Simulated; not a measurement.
# Lattice dynamics of RbNO3 (R32), part 2 of 2

Task: relax RbNO3 (R32), then find its harmonic phonons.

DFT PBEsol, scalar-relativistic, plane waves, norm-conserving pseudopotentials.

So far. Step 4 (Tight relaxation): The largest force component left is 0.16 meV/Å and the pressure is -0.001 GPa, within the tolerances set. The cell now holds 19.73 Å³/atom. The relaxed cell has a = 5.733, c = 10.397 Å (conventional setting).

**5. Linear response at the zone centre**

The zone centre is the only wavevector solved here; it holds the modes that light can see, as far as symmetry allows. The response to a homogeneous field gives the Born charges and the dielectric tensor, and its change with displacement the Raman tensors.

Contents of input.yaml:

```yaml
crystal:
  lattice:
    - [2.8667356142, 1.6551105786, 3.4657969903]
    - [-2.8667356142, 1.6551105786, 3.4657969903]
    - [0.0, -3.3102211572, 3.4657969902]
  atoms:
    - { symbol: Rb, position: [0.5, 0.5, 0.5] }
    - { symbol: "N", position: [0.0, 0.0, 0.0] }
    - { symbol: O, position: [0.0, 0.7806047303, 0.2193952697] }
    - { symbol: O, position: [0.2193952697, 0.0, 0.7806047303] }
    - { symbol: O, position: [0.7806047303, 0.2193952697, 0.0] }
kpoints:
  mp_grid: { grid: [6, 6, 6] }
hamiltonian:
  xc: pbesol
  pseudopotentials: { kind: nc }
scf:
  occupations: { method: fixed }
output:
  eigenvalues: true
phonons:
  method: dfpt
  dielectric: true
  rigid_motions: translations
  raman: true
```

Run with:

```sh
$ dft run input.yaml --threads 4 --pin off --max-ram 7168MiB --backend cpu --events-out ev --progress --plain --runs-dir out
```

Numbers of over 12 decimals in the logs are rounded to 6 here.

Log:

```text
[...]
Crystal: 5 atoms, lattice volume = 98.666 Å³
Basis set: ecut = 1142.878222 eV, 8671 PW (Γ), exchange–correlation on 108×108×108 points (8 copies of the dense FFT grid, shifted against one another)
Bands: 21, of which v1, the nominal top of the filled ones, is band 16 counted from 1 (15 counted from 0)
Symmetry: 6 space group operations
k-points: 112 of 216 (irreducible under 1 space group operation, time reversal used)
[...]
SCF iter   1: F=—  HF=-2365.844016 eV  |F-HF|=—  |Δ(HF+E_count)|=         —  Δρ=9.70e-2  dr2=1.23e1  ethr=3.10e-3  ⟨swp⟩=5.8  Hψ=11574  notcnv=0  defer=299
[...]
SCF iter  12: F=-2361.468748 eV  HF=-2361.468748 eV  |F-HF|=9.09e-12  |Δ(HF+E_count)|=  1.18e-11  Δρ=6.69e-8  dr2=4.71e-12  ethr=1.00e-12  ⟨swp⟩=7.9  Hψ=13277  notcnv=0
SCF 1 converged in 12 iterations: F = -2361.468748 eV  dr2 = 4.71e-12
NSCF: frozen V_eff on 6 k-points
DFPT response loops at Γ: preconditioner auto → none (the input reference at scf.mixing.eps_inf says where Resta's filter doesn't serve); β = 0.50; Broyden in place of MSR1
── the response to a field inside a basis, on 6×6×6 k-points: an SCF that follows is theirs, and a resumed run solves both again ──
Bands: 17, of which v1, the nominal top of the filled ones, is band 16 counted from 1 (15 counted from 0)
k-points: 28 of 216 (time reversal used)
[...]
Eigensolver: Dense (28 Hₖ)
SCF iter   1: F=—  HF=-2361.460781 eV  |F-HF|=—  |Δ(HF+E_count)|=         —  Δρ=8.68e-5  dr2=6.59e-7  ethr=1.00e-1
[...]
SCF iter   5: F=-2361.460784 eV  HF=-2361.460784 eV  |F-HF|=6.09e-11  |Δ(HF+E_count)|=  1.31e-10  Δρ=1.71e-7  dr2=2.70e-11  ethr=2.71e-12
SCF 1 converged in 5 iterations: F = -2361.460784 eV  dr2 = 2.70e-11
[...]
SCF converged after 12 iterations
Free energy (F): -2361.468748 eV
[...]
Internal energy: -2361.468748 eV  (E = F + TS)
E sigma→0 (E₀):  -2361.468748 eV
Fermi energy:    1.201105 eV
[...]
--- Band table (eV; the first three rows and the last of 112) ---
  k-point 0: bands = [... 12 lower, -0.7282, -0.6414, -0.6414, 1.1763, 4.9344, 5.9220, 9.1753, 9.1753, ... 1 higher]
  k-point 1: bands = [... 12 lower, -0.7418, -0.6553, -0.5719, 1.1541, 4.8643, 6.2742, 9.0577, 9.1441, ... 1 higher]
  k-point 2: bands = [... 12 lower, -0.7940, -0.6208, -0.4739, 1.1051, 4.7619, 7.1270, 8.7699, 8.9849, ... 1 higher]
  k-point 111: bands = [... 12 lower, -0.8165, -0.3767, -0.3767, 0.9988, 4.2538, 8.6448, 9.4120, 10.0196, ... 1 higher]
--- Phonons (Γ-DFPT): 6 representative perturbations + reference, on 112 of 216 k-points (Σ response iterations 18) ---
  k mesh reduced under 1 symmetry operation, with k and −k counted as one. Each operation leaves every solved perturbation unchanged. A smaller set is not considered because the run solves the response to a homogeneous field
  ASR residual: 1.252e-4 → 0.000e0 eV/Å²; symmetrization residual: 8.357e-6 eV/Å²
  ASR residual per site (eV/Å²): 1.72e-6 1.25e-4 3.26e-5 3.26e-5 3.86e-5
  Γ frequencies (cm⁻¹): -49.07 0.00 0.00 0.00 73.57 73.57 135.67 143.78 143.78 703.37 703.37 817.25 1068.98 1350.62 1350.62
  ε∞ (high-frequency dielectric tensor):
        2.219266    -0.000000     0.000000
        0.000000     2.219266     0.000000
        0.000000     0.000000     1.736408
  softest optical mode at Γ: -49.07 cm⁻¹; the repairs (sum rule, projections) moved no ω² at Γ by more than (2.21 cm⁻¹)²
  Born effective charges Z* (e; rows j = field, columns β = displacement):
    site 0:
         1.25932    0.00000    0.00000
        -0.00000    1.25932    0.00000
         0.00000    0.00000    1.20279
    site 1:
         2.82305   -0.00000   -0.00000
         0.00000    2.82305    0.00000
         0.00000    0.00000    0.07170
    site 2:
        -1.03433    0.56544   -0.04107
         0.56544   -1.68725   -0.02371
        -0.05903   -0.03408   -0.42483
    site 3:
        -1.03433   -0.56544    0.04107
        -0.56544   -1.68725   -0.02371
         0.05903   -0.03408   -0.42483
    site 4:
        -2.01371   -0.00000   -0.00000
        -0.00000   -0.70787    0.04743
         0.00000    0.06817   -0.42483
  Z* charge neutrality: 6.416e-6 e pre-enforcement
  k-mesh period / interband length: 34.4 Å / 0.99 Å = 34.74 at k = (-0.5000, -0.5000, -0.5000), direct gap 3.255 eV — 14 or more, which is no proof of convergence
  Raman tensors (in the event stream and the table raman_tensors.tsv): an entry may err by 3.1e-3 Å², one of the second-order susceptibility by 1.3e-3 pm/V (basis, points and sum rule); their sum over the sites missed zero by 2.101e-4 Å² ahead of its enforcement
  optical modes at Γ without the LO–TO term, one row a degenerate level:
      ω (cm⁻¹)  modes    IR ((D/Å)²/amu)  static Raman (Å⁴/amu)  depolarisation
        -49.07      1             0.1832                 0.0000               —
         73.57      2             1.2732                 5.6704           0.750
        135.67      1             0.7617                 0.0000               —
        143.78      2             0.9663                11.4219           0.750
        703.37      2             0.0193                 7.6812           0.750
        817.25      1             0.2549                 0.0000               —
       1068.98      1             0.0000                93.9155           0.053
       1350.62      2            44.5704                34.4992           0.750
  optical modes at Γ + LO–TO along q̂ = [1.0000, 0.0000, 0.0000]:
      ω (cm⁻¹)  modes    IR ((D/Å)²/amu)  static Raman (Å⁴/amu)  depolarisation
        -49.07      1             0.1832                 0.0000               —
         73.57      1             0.6366                 2.8352           0.750
         97.17      1             0.2448                 5.2640           0.750
        135.67      1             0.7617                 0.0000               —
        143.78      1             0.4831                 5.7109           0.750
        162.40      1             0.6463                 3.1814           0.750
        703.37      1             0.0097                 3.8406           0.750
        703.43      1             0.0074                 3.7846           0.750
        817.25      1             0.2549                 0.0000               —
       1068.98      1             0.0000                93.9155           0.053
       1350.62      1            22.2852                17.2496           0.750
       1429.14      1            22.5160                32.4853           0.750
  optical modes at Γ + LO–TO along q̂ = [0.0000, 1.0000, 0.0000]:
      ω (cm⁻¹)  modes    IR ((D/Å)²/amu)  static Raman (Å⁴/amu)  depolarisation
        -49.07      1             0.1832                 0.0000               —
         73.57      1             0.6366                 2.8352           0.750
         97.17      1             0.2448                 5.2640           0.750
        135.67      1             0.7617                 0.0000               —
        143.78      1             0.4831                 5.7109           0.750
        162.40      1             0.6463                 3.1814           0.750
        703.37      1             0.0097                 3.8406           0.750
        703.43      1             0.0074                 3.7846           0.750
        817.25      1             0.2549                 0.0000               —
       1068.98      1             0.0000                93.9155           0.053
       1350.62      1            22.2852                17.2496           0.750
       1429.14      1            22.5160                32.4853           0.750
  optical modes at Γ + LO–TO along q̂ = [0.0000, 0.0000, 1.0000]:
      ω (cm⁻¹)  modes    IR ((D/Å)²/amu)  static Raman (Å⁴/amu)  depolarisation
        -29.73      1             0.0798                 0.0000               —
         73.57      2             1.2732                 5.6704           0.750
        143.78      2             0.9663                11.4219           0.750
        169.08      1             0.8558                 0.0000               —
        703.37      2             0.0193                 7.6812           0.750
        819.23      1             0.2643                 0.0000               —
       1068.98      1             0.0000                93.9155           0.053
       1350.62      2            44.5704                34.4992           0.750
```

The job ended after 18 min (4 threads of Arm Neoverse N1, shared host; peak memory 3.8 GiB).

This step gave:

| Property | Result |
| --- | --- |
| sum-rule residual before enforcement | 1.25e-4 eV/Å² |
| miss of the charge sum rule | 6.42e-6 e |
| point group | 32 |
| highest optical mode at the zone centre (no LO-TO term) | 1351 cm⁻¹ |
| lowest optical zone-centre mode | -49.07 cm⁻¹ |
| mean high-frequency dielectric constant | 2.058 |
| largest Born charge (third of the trace) | 1.906 e |
| top of the zone-centre spectrum with the field | 1429 cm⁻¹ |

Without the LO-TO term. Patterns of degenerate modes are one choice out of their space. The modes at Γ (shares of kinetic energy by element, %) (negative means imaginary):

| mode | frequency (cm⁻¹) | symmetry | Rb % | N % | O % |
| --- | --- | --- | --- | --- | --- |
| 1 | -49.1 | A2 | 13 | 4 | 83 |
| 2 | 0.0 | acoustic | 58 | 9 | 33 |
| 3 | 0.0 | acoustic | 58 | 9 | 33 |
| 4 | 0.0 | acoustic | 58 | 10 | 33 |
| 5 | 73.6 | E | 26 | 7 | 67 |
| 6 | 73.6 | E | 26 | 7 | 67 |
| 7 | 135.7 | A2 | 29 | 9 | 62 |
| 8 | 143.8 | E | 16 | 5 | 79 |
| 9 | 143.8 | E | 16 | 5 | 79 |
| 10 | 703.4 | E | 0 | 7 | 93 |
| 11 | 703.4 | E | 0 | 7 | 93 |
| 12 | 817.2 | A2 | 0 | 77 | 23 |
| 13 | 1069.0 | A1 | 0 | 0 | 100 |
| 14 | 1350.6 | E | 0 | 71 | 29 |
| 15 | 1350.6 | E | 0 | 71 | 29 |

Displacements in mode 1 (-49.1 cm⁻¹), the largest set to 1:
```
Rb1  0.00  0.00 -0.33
N2   0.00  0.00  0.44
O3  -0.87 -0.50  0.46
O4   0.87 -0.50  0.46
O5   0.00  1.00  0.46
```

Displacements in mode 5 (73.6 cm⁻¹), the largest set to 1:
```
Rb1 -0.40  0.17  0.00
N2   0.53 -0.22  0.00
O3   0.56 -0.22 -0.61
O4   0.57 -0.24  1.00
O5   0.55 -0.24 -0.39
```

Optical modes at the zone centre, without and with the macroscopic field of the longitudinal modes; each column is sorted by frequency, so a row need not hold one and the same mode. Modes with and without the field, by row:

| rank among optical modes | no field (cm⁻¹) | q along (1, 0, 0) (cm⁻¹) | q along (0, 0, 1) (cm⁻¹) |
| --- | --- | --- | --- |
| 1 | -49.1 | -49.1 | -29.7 |
| 2 | 73.6 | 73.6 | 73.6 |
| 3 | 73.6 | 97.2 | 73.6 |
| 4 | 135.7 | 135.7 | 143.8 |
| 5 | 143.8 | 143.8 | 143.8 |
| 6 | 143.8 | 162.4 | 169.1 |
| 7 | 703.4 | 703.4 | 703.4 |
| 8 | 703.4 | 703.4 | 703.4 |
| 9 | 817.2 | 817.2 | 819.2 |
| 10 | 1069 | 1069 | 1069 |
| 11 | 1351 | 1351 | 1351 |
| 12 | 1351 | 1429 | 1351 |

Born charge (rows field, columns displacement) (e), principal values of the symmetric part by kind of site:

| atom | atoms with these values | low | middle | high | mean |
| --- | --- | --- | --- | --- | --- |
| Rb1 | 1 | 1.20 | 1.26 | 1.26 | 1.24 |
| N2 | 1 | 0.07 | 2.82 | 2.82 | 1.91 |
| O3 | 3 | -2.01 | -0.72 | -0.41 | -1.05 |

In full for O3:

```
-1.03  0.57 -0.04
 0.57 -1.69 -0.02
-0.06 -0.03 -0.42
```

High-frequency dielectric tensor:

```
2.22 0.00 0.00
0.00 2.22 0.00
0.00 0.00 1.74
```

Transverse modes; imaginary modes are left out. Infrared lines, with heights relative to the strongest:

| position (cm⁻¹) | label | relative intensity |
| --- | --- | --- |
| 74 | E | 2.9 |
| 136 | A2 | 1.7 |
| 144 | E | 2.2 |
| 703 | E | 0.0 |
| 817 | A2 | 0.6 |
| 1069 | A1 | 0.0 |
| 1351 | E | 100 |

Activity x (w_L - w)^4 (n + 1)/w, 532 nm, 300 K; imaginary modes are left out; modes without the macroscopic field alone. Raman lines, with heights relative to the strongest:

| position (cm⁻¹) | label | relative intensity |
| --- | --- | --- |
| 74 | E | 100 |
| 136 | A2 | 0.0 |
| 144 | E | 61 |
| 703 | E | 3.8 |
| 817 | A2 | 0.0 |
| 1069 | A1 | 27 |
| 1351 | E | 7.4 |

Static second-order susceptibility (pm/V), twice the coefficient d of second-harmonic generation. Second order susceptibility, by row:

| field along | xx | yy | zz | yz | xz | xy |
| --- | --- | --- | --- | --- | --- | --- |
| x | -2.68 | 2.68 | 0 | 0 | 0 | 0 |
| y | 0 | 0 | 0 | 0 | 0 | 2.68 |
| z | 0 | 0 | 0 | 0 | 0 | 0 |

Before it was imposed, the acoustic sum rule was missed by 1.3e-4 eV/Å² and the charge sum rule by 6.4e-6 e. Small misses are needed for a sound result but don't prove that mesh and cutoff are converged. The lowest optical mode is imaginary, 49.1i cm⁻¹, so the energy falls along it.

**6. Another isotope, element N, natural mass 14.007 amu**

An isotope changes the mass and not the force constants, so no new electronic calculation is needed; the shifts show which modes move this element.

The same force constants with the mass of N changed from 14.007 to 15.000 u (phonopy, no LO-TO term). Both lists are sorted by frequency; levels can cross, so a row need not hold one and the same mode. Modes under 3 cm⁻¹ are left out. Isotope shifts, by row:

| q | rank | natural mass (cm⁻¹) | changed mass (cm⁻¹) |
| --- | --- | --- | --- |
| 0 0 0 | 1 | -49.07 | -49.01 |
| 0 0 0 | 5 | 73.57 | 73.38 |
| 0 0 0 | 6 | 73.57 | 73.38 |
| 0 0 0 | 7 | 135.7 | 135.2 |
| 0 0 0 | 8 | 143.8 | 143.5 |
| 0 0 0 | 9 | 143.8 | 143.5 |
| 0 0 0 | 10 | 703.4 | 701.5 |
| 0 0 0 | 11 | 703.4 | 701.5 |
| 0 0 0 | 12 | 817.2 | 796.1 |
| 0 0 0 | 13 | 1069 | 1069 |
| 0 0 0 | 14 | 1351 | 1319 |
| 0 0 0 | 15 | 1351 | 1319 |

A mode of this element alone would shift by -3.37 %. The highest zone-centre frequency without the field goes from 1350.6 to 1318.7 cm⁻¹ (-2.4 %).

**7. Isotope substitution, element O, natural mass 15.999 amu**

The same for O, from 16.00 to 18.00 u.

A mode of this element alone would shift by -5.72 %. The highest zone-centre frequency without the field goes from 1350.6 to 1328.6 cm⁻¹ (-1.6 %).

**8. Outcome**

```
space group after relaxation (within 0.01 Å)            : R32
volume per atom                                         : 19.7 Å³
gap on the k-mesh                                       : 3.05 eV
highest optical mode at the zone centre (no LO-TO term) : 1351 cm⁻¹
top of the zone-centre spectrum with the field          : 1429 cm⁻¹
lowest optical zone-centre mode                         : -49.1 cm⁻¹
mean high-frequency dielectric constant                 : 2.06
largest Born charge (third of the trace)                : 1.91 e
imaginary modes at Γ (the only wavevector solved)       : yes
```

What this shows: A zone-centre mode is imaginary (49.1i cm⁻¹), so this structure is not a minimum of the energy. Without the field, the optical modes at Γ span -49 to 1351 cm⁻¹ (negative means imaginary). No dispersion was computed. The highest mode in this list at Γ, 1350.6 cm⁻¹, is mostly motion of N (71 % of the kinetic energy). With the macroscopic field of the longitudinal modes the top of the zone-centre spectrum lies at 1429 cm⁻¹, against 1351 cm⁻¹ without it. Among the real modes, the strongest infrared line is at 1351 cm⁻¹. Averaged over orientations, the strongest Raman line at 532 nm and 300 K is at 74 cm⁻¹, among the modes without the field; their longitudinal partners can be Raman active too. These are harmonic frequencies at zero temperature: anharmonic shifts, linewidths and thermal expansion are left out.

[Logs are printed without paths, hosts, clocks, repeated set-up lines and the standing remarks that a program may print on its own settings, such as how far it seeks lower states.]

[Hosts, paths, dates, database ids (printed as entryN), source tags and the programs' standing remarks are cut or masked in the printed files.]
